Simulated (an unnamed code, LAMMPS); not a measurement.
# Molecular dynamics of glassy 77SiO2-6SrO-3MgO-10CaO-3Fe2O3 (mol %) (89 atoms)

Wanted: a short trajectory of glassy 77SiO2-6SrO-3MgO-10CaO-3Fe2O3 (mol %) (89 atoms) with its pair distributions.

Calculated with the unnamed code; Kohn-Sham DFT, PBE, PAW (set soft_2), plane waves.

## (1) Set-up

The cell holds 89 atoms: 24 Si, 2 Sr, 1 Mg, 3 Ca, 2 Fe and 57 O. Its edges and angles: a = 10.523 Å, b = 10.523 Å, c = 10.523 Å, α = 90.0°, β = 90.0°, γ = 90.0°. 89 atoms (24 Si, 2 Sr, 1 Mg, 3 Ca, 2 Fe, 57 O) placed at random at 2.58 g/cm³, melted at 4000 K for 10 ps at fixed volume with the Morse and Coulomb pair potential with partial charges (Pedone, Malavasi, Menziani, Cormack and Segre, J. Phys. Chem. B 110, 11780 (2006)). Quenched from 4000 K to 300 K at 100 K/ps and fixed volume, held 10 ps at zero pressure, then minimised at fixed cell.

What the set-up can't give: The quench rate of 100 K/ps is many orders above laboratory rates, so the cell is likely richer in defects and strain than a real sample. The starting topology of bonds comes from the classical model, and needn't be the one that DFT or experiment would give. Without a Hubbard term or exact exchange, open shells on Fe are likely too delocalised. Only the Γ point is sampled, in a cell whose shortest periodic width is 11 Å.

## (2) Making the structure

A classical potential supplies the starting structure, since it reaches far longer times than DFT.

This step: classical MD, Morse and Coulomb pair potential with partial charges (Pedone, Malavasi, Menziani, Cormack and Segre, J. Phys. Chem. B 110, 11780 (2006)) (LAMMPS 22 Jul 2025 - Update 4).

File in.lmp:

```
# melt-quench of Si24Sr2Mg1Ca3Fe2O57
units metal
atom_style charge
boundary p p p
region box block 0 10.9068 0 10.9068 0 10.9068
create_box 6 box
mass 1 28.0850   # Si
mass 2 87.6200   # Sr
mass 3 24.3050   # Mg
mass 4 40.0780   # Ca
mass 5 55.8450   # Fe
mass 6 15.9990   # O
create_atoms 1 random 24 816044 NULL overlap 1.5 maxtry 2000
create_atoms 2 random 2 816051 NULL overlap 1.5 maxtry 2000
create_atoms 3 random 1 816058 NULL overlap 1.5 maxtry 2000
create_atoms 4 random 3 816065 NULL overlap 1.5 maxtry 2000
create_atoms 5 random 2 816072 NULL overlap 1.5 maxtry 2000
create_atoms 6 random 57 816079 NULL overlap 1.5 maxtry 2000
pair_style hybrid/overlay pedone 5.5 coul/long 8.0
pair_coeff * * coul/long
pair_coeff 1 6 pedone 0.340554 2.006700 2.100000 1   # Si-O
pair_coeff 2 6 pedone 0.019623 1.886000 3.328330 3   # Sr-O
pair_coeff 3 6 pedone 0.038908 2.281000 2.586153 5   # Mg-O
pair_coeff 4 6 pedone 0.030211 2.241334 2.923245 5   # Ca-O
pair_coeff 5 6 pedone 0.418981 1.620376 2.382183 2   # Fe-O
pair_coeff 6 6 pedone 0.042395 1.379316 3.618701 22   # O-O
set type 1 charge 2.4
set type 2 charge 1.2
set type 3 charge 1.2
set type 4 charge 1.2
set type 5 charge 1.8
set type 6 charge -1.2
kspace_style pppm 1.0e-4
neigh_modify delay 0 every 1 check yes
# [... 22 lines left out ...]
thermo 1666
fix md all npt temp 300 300 0.2 iso 0 0 2
run 5000 post no
unfix md
thermo 100
min_style cg
minimize 0 1e-3 2000 20000
write_dump all custom glass.dump id type xs ys zs modify sort id
```

Launch:

```console
lmp -in in.lmp -log none -nocite
```

Numbers of over 12 decimals in the logs are rounded to 6 here.

What it wrote:

```text
LAMMPS (22 Jul 2025 - Update 4)
Created orthogonal box = (0 0 0) to (10.9068 10.9068 10.9068)
Created 24 atoms
Created 2 atoms
Created 1 atoms
Created 3 atoms
Created 2 atoms
Created 57 atoms
PPPM initialization ...
  G vector (1/distance) = 0.38237873
  grid = 12 12 12
  estimated relative force accuracy = 5.9791989e-05
   Step          Time           Temp          PotEng         Press         Density
         0   0              0             -3.7456185      508107.59      2.5820237
        93   0.186          0             -15.921989     -21908.367      2.5820237
Minimization stats:
[... 38 lines left out ...]
     28322   56.644         319.28358     -16.030571      3260.3937      2.8893852
     29500   59             265.34253     -16.025873      12417.517      2.8752147
   Step          Time           Temp          PotEng         Press         Density
     29500   59             265.34253     -16.025878      12413.058      2.8752147
     29519   59.038         265.34253     -16.067304     -3710.8003      2.8752147
Minimization stats:
  Stopping criterion = linesearch alpha is zero
  Energy initial, next-to-last, final =
     -16.0258778283611  -16.0673039961761  -16.0673039961761
  Force two-norm initial, final = 13.939767 0.36962297
  Iterations, force evaluations = 19 71
```

## (3) Single point at the start

The forces at the start show how far the geometry lies from a minimum of this functional.

File input.yaml:

```yaml
crystal:
  lattice:
    - [10.5227, 0.0, 0.0]
    - [0.0, 10.5227, 0.0]
    - [0.0, 0.0, 10.5227]
  atoms:
    - { symbol: Si, position: [0.72651, 0.55933, 0.64587] }
    - { symbol: Si, position: [0.95708, 0.93359, 0.24512] }
    - { symbol: Si, position: [0.20732, 0.89777, 0.9034] }
    - { symbol: Si, position: [0.31767, 0.89981, 0.62277] }
    - { symbol: Si, position: [0.8529, 0.16306, 0.139] }
    - { symbol: Si, position: [0.30904, 0.47608, 0.78032] }
    - { symbol: Si, position: [0.48633, 0.6878, 0.71961] }
    - { symbol: Si, position: [0.07244, 0.74152, 0.57569] }
    - { symbol: Si, position: [0.21712, 0.26819, 0.13315] }
    - { symbol: Si, position: [0.44801, 0.13037, 0.49359] }
    - { symbol: Si, position: [0.91294, 0.95143, 0.95647] }
    - { symbol: Si, position: [0.59293, 0.65196, 0.00652] }
    - { symbol: Si, position: [0.83322, 0.83844, 0.70132] }
    - { symbol: Si, position: [0.56108, 0.44364, 0.20506] }
    - { symbol: Si, position: [0.75708, 0.39719, 0.40569] }
    - { symbol: Si, position: [0.56984, 0.1424, 0.22234] }
    - { symbol: Si, position: [0.05752, 0.64481, 0.29996] }
    - { symbol: Si, position: [0.97398, 0.36374, 0.99657] }
    - { symbol: Si, position: [0.89634, 0.65901, 0.04609] }
    - { symbol: Si, position: [0.26824, 0.36798, 0.51992] }
    - { symbol: Si, position: [0.03577, 0.35346, 0.36287] }
    - { symbol: Si, position: [0.76619, 0.30286, 0.80503] }
    - { symbol: Si, position: [0.45032, 0.03253, 0.97474] }
    - { symbol: Si, position: [0.34776, 0.60625, 0.35302] }
    - { symbol: Sr, position: [0.64313, 0.79538, 0.40829] }
    - { symbol: Sr, position: [0.17237, 0.19092, 0.80077] }
    - { symbol: Mg, position: [0.07412, 0.6236, 0.84609] }
    - { symbol: Ca, position: [0.3127, 0.92786, 0.24231] }
    - { symbol: Ca, position: [0.77891, 0.10386, 0.48192] }
    - { symbol: Ca, position: [0.29835, 0.59673, 0.05259] }
    - { symbol: Fe, position: [0.49049, 0.32322, 0.97488], spin: -5.0 }
    - { symbol: Fe, position: [0.64765, 0.04526, 0.73882], spin: 5.0 }
    - { symbol: O, position: [0.94509, 0.7361, 0.92683] }
    - { symbol: O, position: [0.96519, 0.67412, 0.18258] }
    - { symbol: O, position: [0.0685, 0.96636, 0.9249] }
    - { symbol: O, position: [0.4074, 0.73811, 0.38302] }
    - { symbol: O, position: [0.44602, 0.82485, 0.66522] }
    - { symbol: O, position: [0.29913, 0.50536, 0.45932] }
    - { symbol: O, position: [0.01881, 0.50079, 0.33556] }
    - { symbol: O, position: [0.51958, 0.05392, 0.11038] }
    - { symbol: O, position: [0.25421, 0.9509, 0.75973] }
    - { symbol: O, position: [0.8286, 0.92312, 0.8308] }
    - { symbol: O, position: [0.20438, 0.75176, 0.91658] }
    - { symbol: O, position: [0.43208, 0.42785, 0.84824] }
    - { symbol: O, position: [0.27437, 0.3754, 0.67114] }
    - { symbol: O, position: [0.65755, 0.29648, 0.44838] }
    - { symbol: O, position: [0.88924, 0.31312, 0.39029] }
    - { symbol: O, position: [0.89538, 0.89724, 0.10127] }
    - { symbol: O, position: [0.3429, 0.01359, 0.5249] }
    - { symbol: O, position: [0.74251, 0.66263, 0.0398] }
    - { symbol: O, position: [0.53492, 0.11274, 0.61327] }
    - { symbol: O, position: [0.09612, 0.88644, 0.25304] }
    - { symbol: O, position: [0.55199, 0.98729, 0.87466] }
    - { symbol: O, position: [0.58178, 0.61428, 0.62391] }
    - { symbol: O, position: [0.49319, 0.72373, 0.0889] }
    - { symbol: O, position: [0.88337, 0.30754, 0.11044] }
    - { symbol: O, position: [0.55754, 0.67914, 0.85829] }
    - { symbol: O, position: [0.27654, 0.14047, 0.17312] }
    - { symbol: O, position: [0.21492, 0.63064, 0.26564] }
    - { symbol: O, position: [0.72822, 0.91711, 0.61925] }
    - { symbol: O, position: [0.56659, 0.49881, 0.05994] }
    - { symbol: O, position: [0.86222, 0.09587, 0.9999] }
    - { symbol: O, position: [0.1289, 0.31553, 0.2496] }
    - { symbol: O, position: [0.32337, 0.94674, 0.98922] }
    - { symbol: O, position: [0.54221, 0.29088, 0.18336] }
    - { symbol: O, position: [0.321, 0.37193, 0.09319] }
    - { symbol: O, position: [0.36712, 0.25886, 0.4789] }
    - { symbol: O, position: [0.06945, 0.62074, 0.6614] }
    - { symbol: O, position: [0.79224, 0.69052, 0.69286] }
    - { symbol: O, position: [0.77386, 0.51008, 0.50874] }
    - { symbol: O, position: [0.10383, 0.27862, 0.01719] }
    - { symbol: O, position: [0.12462, 0.32749, 0.48482] }
    - { symbol: O, position: [0.20964, 0.80788, 0.57444] }
    - { symbol: O, position: [0.73448, 0.44051, 0.73847] }
    - { symbol: O, position: [0.65934, 0.27393, 0.90942] }
    - { symbol: O, position: [0.35652, 0.61076, 0.72776] }
    - { symbol: O, position: [0.45375, 0.51984, 0.27873] }
    - { symbol: O, position: [0.95922, 0.51432, 0.0078] }
    - { symbol: O, position: [0.1955, 0.48521, 0.87553] }
    - { symbol: O, position: [0.69362, 0.46094, 0.27914] }
    - { symbol: O, position: [0.77135, 0.18329, 0.71173] }
    - { symbol: O, position: [0.90933, 0.3259, 0.86372] }
    - { symbol: O, position: [0.40048, 0.16923, 0.92603] }
    - { symbol: O, position: [0.72274, 0.1396, 0.21372] }
    - { symbol: O, position: [0.03679, 0.71192, 0.43266] }
    - { symbol: O, position: [0.97219, 0.84339, 0.6409] }
    - { symbol: O, position: [0.85146, 0.91389, 0.35006] }
    - { symbol: O, position: [0.95799, 0.09184, 0.22441] }
    - { symbol: O, position: [0.5163, 0.09165, 0.35713] }
magnetization:
  spin_polarized: true
kpoints:
  mp_grid: { grid: [1, 1, 1] }
hamiltonian:
  xc: pbe
scf:
  occupations: { method: fermi_dirac, width: 0.025 }
  lower_state_search: "off"
output:
  forces: true
```

Launch:

```console
dft run input.yaml --threads 4 --pin off --max-ram 8192MiB --backend cpu --events-out ev --progress --plain --runs-dir out
```

What it wrote:

```text
Engine: dft, aarch64-unknown-linux-gnu
Pseudopotentials: kind: paw
Pseudopotential: Si, paw, valence charge 4, recommended cutoff 420 eV (normal), Si.paw
Pseudopotential: Sr, paw, valence charge 10, recommended cutoff 420 eV (normal), Sr.paw
Pseudopotential: Mg, paw, valence charge 10, recommended cutoff 420 eV (normal), Mg.paw
Pseudopotential: Ca, paw, valence charge 10, recommended cutoff 420 eV (normal), Ca.paw
Pseudopotential: Fe, paw, valence charge 16, recommended cutoff 420 eV (normal), Fe.paw
Pseudopotential: O, paw, valence charge 6, recommended cutoff 420 eV (normal), O.paw
[... 5 lines on functional and potentials left out ...]
Crystal: 89 atoms, lattice volume = 1165.149 Å³
Basis set: ecut = 420 eV, 22887 PW (Γ), exchange–correlation on 144×144×144 points (8 copies of the dense FFT grid, shifted against one another)
Bands: 359, of which v1, the nominal top of the filled ones, is band 265 counted from 1 (264 counted from 0)
Symmetry: 1 space group operations
Space group: P1 (ITA 1), of the structure as read, at distance tolerance 1.1e-4 Å
Magnetic group: BNS 1.1 (UNI 1), of the structure as read, at distance tolerance 1.1e-4 Å
k-points: 1
[... 13 lines on functional and potentials left out ...]
Initial density: superposition of atomic densities (chi_scale 0.1, normalization cell, long waves kept (reshape's long-wave potential 0.71 eV rms))
Starting moments: Σ|m| = 10 μB on 2 of 89 sites
Starting magnetic order: compensated ferrimagnet; no operation exchanges its spin sublattices
Initial wavefunctions: pseudopotential atomic-orbital guess
Functional: x = pbe(κ = 0.804, μ = 0.219515), c = pbe(β = 0.066725)
SCF iter   1: F=—  HF=-71192.560064 eV  |F-HF|=—  |Δ(HF+E_count)|=         —  Δρ=1.28e-1 (↑1.28e-1 ↓1.28e-1)  dr2=8.05e2  dr2_m=6.37e1  M=-0.165 μB ∫|m|=0.962 μB  β_m=0.30  ethr=3.10e-3  ⟨swp⟩=7.0  Hψ=3417  notcnv=0  defer=149
preconditioner: auto → Kerker (q_TF=auto, 2.393 Å⁻¹)  [metal: Δε(μ)=0.028 eV  Ē_g=14.847 eV  σ=0.025 eV  W_gap=0.27  n_scr=256 (ndim 8)  ℏωp=23.8 eV  f_vac=0.043  D(μ)=44.35/eV (n_scr^D=364)]
spin=Collinear: Kerker preconditioning applied to the charge; magnetization (m = ρ↑ − ρ↓) channel mixes plain (no charge-response kernel on spin).
SCF iter   2: F=—  HF=-71157.152121 eV  |F-HF|=—  |Δ(HF+E_count)|=    3.54e1  Δρ=1.24e-1 (↑8.27e-2 ↓1.24e-1)  dr2=6.23e2  dr2_m=1.65e1  M=2.328 μB ∫|m|=4.091 μB  β_m=0.30  ethr=3.10e-3  ⟨swp⟩=10.5  Hψ=3251  notcnv=0  defer=163
preconditioner: auto → Resta (q_TF=auto, 2.393 Å⁻¹)  ε∞=3.6  [insulator: Δε(μ)=0.067 eV  Ē_g=14.839 eV  σ=0.025 eV  W_gap=0.58  n_scr=256 (ndim 8)  ℏωp=23.8 eV  f_vac=0.042  D(μ)=29.00/eV (n_scr^D=178)  ε∞_Penn≈3.6]
spin=Collinear: Resta preconditioning applied to the charge; magnetization (m = ρ↑ − ρ↓) channel mixes plain (no charge-response kernel on spin).
SCF iter   3: F=—  HF=-71134.520475 eV  |F-HF|=—  |Δ(HF+E_count)|=    2.26e1  Δρ=8.93e-2 (↑8.93e-2 ↓4.53e-2)  dr2=3.10e2  dr2_m=8.02e0  M=2.926 μB ∫|m|=3.949 μB  β_m=0.30  ethr=3.10e-3  ⟨swp⟩=6.5  Hψ=2306  notcnv=0  defer=148
SCF iter   4: F=—  HF=-71155.113265 eV  |F-HF|=—  |Δ(HF+E_count)|=    2.06e1  Δρ=1.28e-1 (↑5.83e-2 ↓1.28e-1)  dr2=5.40e2  dr2_m=1.66e1  M=0.000 μB ∫|m|=0.706 μB  β_m=0.30  ethr=3.10e-3  ⟨swp⟩=5.0  Hψ=1564  notcnv=0  defer=172
SCF iter   5: F=—  HF=-71115.865498 eV  |F-HF|=—  |Δ(HF+E_count)|=    3.92e1  Δρ=3.65e-2 (↑3.53e-2 ↓3.65e-2)  dr2=5.00e1  dr2_m=4.56e0  M=4.037 μB ∫|m|=4.890 μB  β_m=0.30  ethr=3.10e-3  ⟨swp⟩=4.0  Hψ=1414  notcnv=0  defer=178
SCF iter   6: F=—  HF=-71113.926665 eV  |F-HF|=—  |Δ(HF+E_count)|=    1.94e0  Δρ=4.52e-2 (↑4.52e-2 ↓2.77e-2)  dr2=6.33e1  dr2_m=4.69e0  M=0.000 μB ∫|m|=5.933 μB  β_m=0.30  ethr=3.10e-3  ⟨swp⟩=2.5  Hψ=1214  notcnv=0  defer=174
SCF iter   7: F=—  HF=-71117.369814 eV  |F-HF|=—  |Δ(HF+E_count)|=    3.44e0  Δρ=6.66e-2 (↑6.66e-2 ↓4.90e-2)  dr2=2.29e2  dr2_m=1.64e0  M=0.000 μB ∫|m|=3.560 μB  β_m=0.30  ethr=3.10e-3  ⟨swp⟩=3.0  Hψ=1231  notcnv=0  defer=175
SCF iter   8: F=—  HF=-71112.688653 eV  |F-HF|=—  |Δ(HF+E_count)|=    4.68e0  Δρ=4.08e-2 (↑4.08e-2 ↓2.14e-2)  dr2=5.20e1  dr2_m=3.47e0  M=0.000 μB ∫|m|=6.037 μB  β_m=1.00  ethr=3.10e-3  ⟨swp⟩=2.5  Hψ=1365  notcnv=0  defer=175
SCF iter   9: F=—  HF=-71111.416414 eV  |F-HF|=—  |Δ(HF+E_count)|=    1.27e0  Δρ=2.95e-2 (↑2.95e-2 ↓1.68e-2)  dr2=3.89e1  dr2_m=5.09e-1  M=0.000 μB ∫|m|=6.474 μB  β_m=1.00  ethr=3.10e-3  ⟨swp⟩=2.0  Hψ=1222  notcnv=0  defer=176
SCF iter  10: F=—  HF=-71112.993465 eV  |F-HF|=—  |Δ(HF+E_count)|=    1.58e0  Δρ=3.97e-2 (↑3.97e-2 ↓3.69e-2)  dr2=8.84e1  dr2_m=2.28e0  M=0.000 μB ∫|m|=5.999 μB  β_m=0.30  ethr=3.10e-3  ⟨swp⟩=3.5  Hψ=703  notcnv=0  defer=174
[...]
spin-set hold released at iteration 13 (site moments contracting): the magnetisation degrees of freedom join the quasi-Newton model from the next iteration; the mixer history was flushed
[...]
SCF iter  15: F=—  HF=-71113.767791 eV  |F-HF|=—  |Δ(HF+E_count)|=   5.56e-1  Δρ=3.85e-3 (↑3.50e-3 ↓3.85e-3)  dr2=5.69e-1  dr2_m=1.53e-2  M=0.000 μB ∫|m|=9.956 μB  β_m=0.56  ethr=2.73e-5  ⟨swp⟩=3.5  Hψ=1209  notcnv=0  defer=175
SCF iter  16: F=—  HF=-71113.791716 eV  |F-HF|=—  |Δ(HF+E_count)|=   2.39e-2  Δρ=1.40e-3 (↑1.40e-3 ↓6.23e-4)  dr2=2.94e-2  dr2_m=7.16e-3  M=-0.000 μB ∫|m|=9.970 μB  β_m=0.53  ethr=2.73e-5  ⟨swp⟩=3.5  Hψ=1240  notcnv=0  defer=174
SCF iter  17: F=—  HF=-71113.788515 eV  |F-HF|=—  |Δ(HF+E_count)|=   3.20e-3  Δρ=7.25e-4 (↑3.71e-4 ↓7.25e-4)  dr2=1.10e-2  dr2_m=7.65e-4  M=-0.000 μB ∫|m|=9.958 μB  β_m=0.49  ethr=5.55e-6  ⟨swp⟩=2.0  Hψ=1083  notcnv=0  defer=174
SCF iter  18: F=—  HF=-71113.787705 eV  |F-HF|=—  |Δ(HF+E_count)|=   8.10e-4  Δρ=2.98e-4 (↑2.98e-4 ↓1.59e-4)  dr2=1.20e-3  dr2_m=4.25e-4  M=-0.000 μB ∫|m|=9.964 μB  β_m=0.54  ethr=2.08e-6  ⟨swp⟩=2.0  Hψ=1082  notcnv=0  defer=174
SCF iter  19: F=—  HF=-71113.787721 eV  |F-HF|=—  |Δ(HF+E_count)|=   1.56e-5  Δρ=5.93e-5 (↑5.93e-5 ↓5.46e-5)  dr2=1.39e-4  dr2_m=1.02e-5  M=-0.000 μB ∫|m|=9.963 μB  β_m=0.67  ethr=2.27e-7  ⟨swp⟩=2.0  Hψ=955  notcnv=0  defer=175
SCF iter  20: F=—  HF=-71113.787772 eV  |F-HF|=—  |Δ(HF+E_count)|=   5.14e-5  Δρ=4.29e-5 (↑4.29e-5 ↓3.29e-5)  dr2=6.45e-5  dr2_m=2.53e-6  M=-0.000 μB ∫|m|=9.964 μB  β_m=0.64  ethr=2.63e-8  ⟨swp⟩=2.0  Hψ=1070  notcnv=0  defer=175
SCF iter  21: F=—  HF=-71113.789733 eV  |F-HF|=—  |Δ(HF+E_count)|=   1.96e-3  Δρ=1.09e-5 (↑1.09e-5 ↓1.01e-5)  dr2=4.69e-6  dr2_m=1.82e-7  M=-0.000 μB ∫|m|=9.964 μB  β_m=0.71  ethr=1.22e-8  ⟨swp⟩=2.0  Hψ=1068  notcnv=0  defer=175
SCF iter  22: F=—  HF=-71113.789735 eV  |F-HF|=—  |Δ(HF+E_count)|=   1.18e-6  Δρ=6.77e-6 (↑6.77e-6 ↓5.14e-6)  dr2=1.52e-6  dr2_m=5.55e-8  M=-0.000 μB ∫|m|=9.964 μB  β_m=0.74  ethr=8.85e-10  ⟨swp⟩=2.0  Hψ=1068  notcnv=0  defer=175
SCF iter  23: F=—  HF=-71113.789735 eV  |F-HF|=—  |Δ(HF+E_count)|=   8.69e-8  Δρ=3.34e-6 (↑3.34e-6 ↓3.03e-6)  dr2=4.13e-7  dr2_m=1.22e-8  M=-0.000 μB ∫|m|=9.964 μB  β_m=0.73  ethr=2.87e-10  ⟨swp⟩=2.0  Hψ=1038  notcnv=0  defer=175
SCF iter  24: F=-71113.789735 eV  HF=-71113.789735 eV  |F-HF|=6.27e-8  |Δ(HF+E_count)|=   1.53e-8  Δρ=1.58e-6 (↑1.58e-6 ↓1.49e-6)  dr2=9.28e-8  dr2_m=6.07e-9  M=-0.000 μB ∫|m|=9.964 μB  ethr=1.89e-11  ⟨swp⟩=2.5  Hψ=2363  notcnv=0
SCF 1 converged in 24 iterations: F = -71113.789735 eV  dr2 = 9.28e-8
  greatest PAW one-centre occupation: 1.003 electrons in one spin orbital (limit 2), on the Fe atom at site 30 (counted from 0), in its partial waves of l = 1
SCF converged after 24 iterations
Magnetization: -0.0000 μB (265.0000 up, 265.0000 down)
Absolute magnetization: 9.9656 μB (∫|ρ↑−ρ↓|, with the PAW one-centre terms)
Spin contamination: 4.9937 ħ² per cell (⟨S²⟩ above its minimum at these occupations)
Per-site moments (μB) at R_I (Å): [(-3.835016643767606e-5, 0.654792), (3.877239469784972e-5, 0.638203), (2.3587000691168666e-5, 0.636478), (2.1479164792709286e-5, 0.650475), (-3.949587725403454e-6, 0.652805), [...]
Free energy (F): -71113.789735 eV
Harris-Foulkes:  -71113.789735 eV  (|F-HF|=6.27e-8)
Internal energy: -71113.789719 eV  (E = F + TS)
E sigma→0 (E₀):  -71113.789727 eV
Entropy (-TS):   -0.000015 eV (-0.000 meV/atom)
Fermi energy:    5.435178 eV
--- Per-component energies (eV) ---
  E_band       = -3325.395994
  E_kinetic    = 13336.037063
  E_local      = -42969.101699  (includes V_loc(G=0)·N_el)
  E_nonlocal   = 4467.063073
  E_hartree    = 16313.703023
  E_xc         = -6598.831342
  E_vxc        = -7728.074143  (∫ρ·V_xc dr)
  E_paw        = -32364.256598  (= ΣΔE_a)
  E_vpaw       = -3058.868112  (= ΣTr[D̂ρ^β])
  E_aug_tail   = 0.147784  (compensation charges beyond the density's cutoff)
  E_ewald      = -23298.551024
  E_smearing   = -0.000015  (= −TS)
  E_closure    = -0.000000  (closes the sum)
  Σ components = -71113.789735   (vs F -71113.789735, Δ=0.00e0)
--- Forces (eV/Å), atoms counted from 1 ---
  atom   1  Si    -0.15232701    -0.05307995     0.14252757
  atom   2  Si    -1.08731997     1.64216852    -1.97148346
  atom   3  Si    -0.62907436    -0.08162637    -1.34903925
  atom   4  Si    -0.82654271    -0.61232081     1.94091041
  atom   5  Si     1.31989345    -1.67947261    -1.14660667
  atom   6  Si     0.59818480     1.02523055     0.11810968
  atom   7  Si     0.16915137    -1.12732752     1.47958774
  atom   8  Si    -0.42773688    -0.52701205     1.26006761
  atom   9  Si    -0.11320523     0.86224497     0.18378056
  atom  10  Si    -0.75503363     0.16774620     0.59436216
  atom  11  Si     1.00754050    -0.12490456     2.54214547
  atom  12  Si    -0.04574171    -0.49735442     0.35070316
  atom  13  Si     0.42354783    -0.75917718    -0.22215987
  atom  14  Si     0.45353008    -0.12415112     0.28340142
[...]
atom  88  O      0.68997192     0.76699838     1.06334791
  atom  89  O     -0.17891030    -1.20128245     0.37411474
  max |Σ_I F_I| component: 2.47e-5 eV/Å
```

Elapsed: 46 s, on 4 threads of Arm Neoverse V2, shared host; peak memory 2.5 GiB.

The column dr2 measures how far the density is from self-consistency, as an energy; F and HF (Harris–Foulkes) agree once it is small.

Numbers from this run:

- free energy: -71113.7897 eV
- free energy per atom: -799.0313 eV/atom
- SCF cycles: 24
- r.m.s. force component: 0.9298 eV/Å
- longest force: 3.166 eV/Å
- Fermi energy: 5.435 eV
- absolute moment: 9.966 μB

The r.m.s. force component of 0.93 eV/Å sets the starting point.

Length of the force by element:

```tsv
element	coordination	atoms	mean length of the force (eV/Å)	spread	least	most
Ca	all	3	1.06	0.398	0.639	1.60
Fe	all	2	0.98	0.127	0.853	1.11
Mg	all	1	0.856	0	0.856	0.856
O	all	57	1.52	0.629	0.351	3.17
Si	all	24	1.54	0.712	0.215	2.79
Sr	all	2	0.744	0.155	0.589	0.899
```

(Continued in part 2 of 3.)

[Logs are printed without paths, hosts, clocks, repeated set-up lines and the standing remarks that a program may print on its own settings, such as how far it seeks lower states.]

[Hosts, paths, dates, database ids (printed as entryN), source tags and the programs' standing remarks are cut or masked in the printed files.]
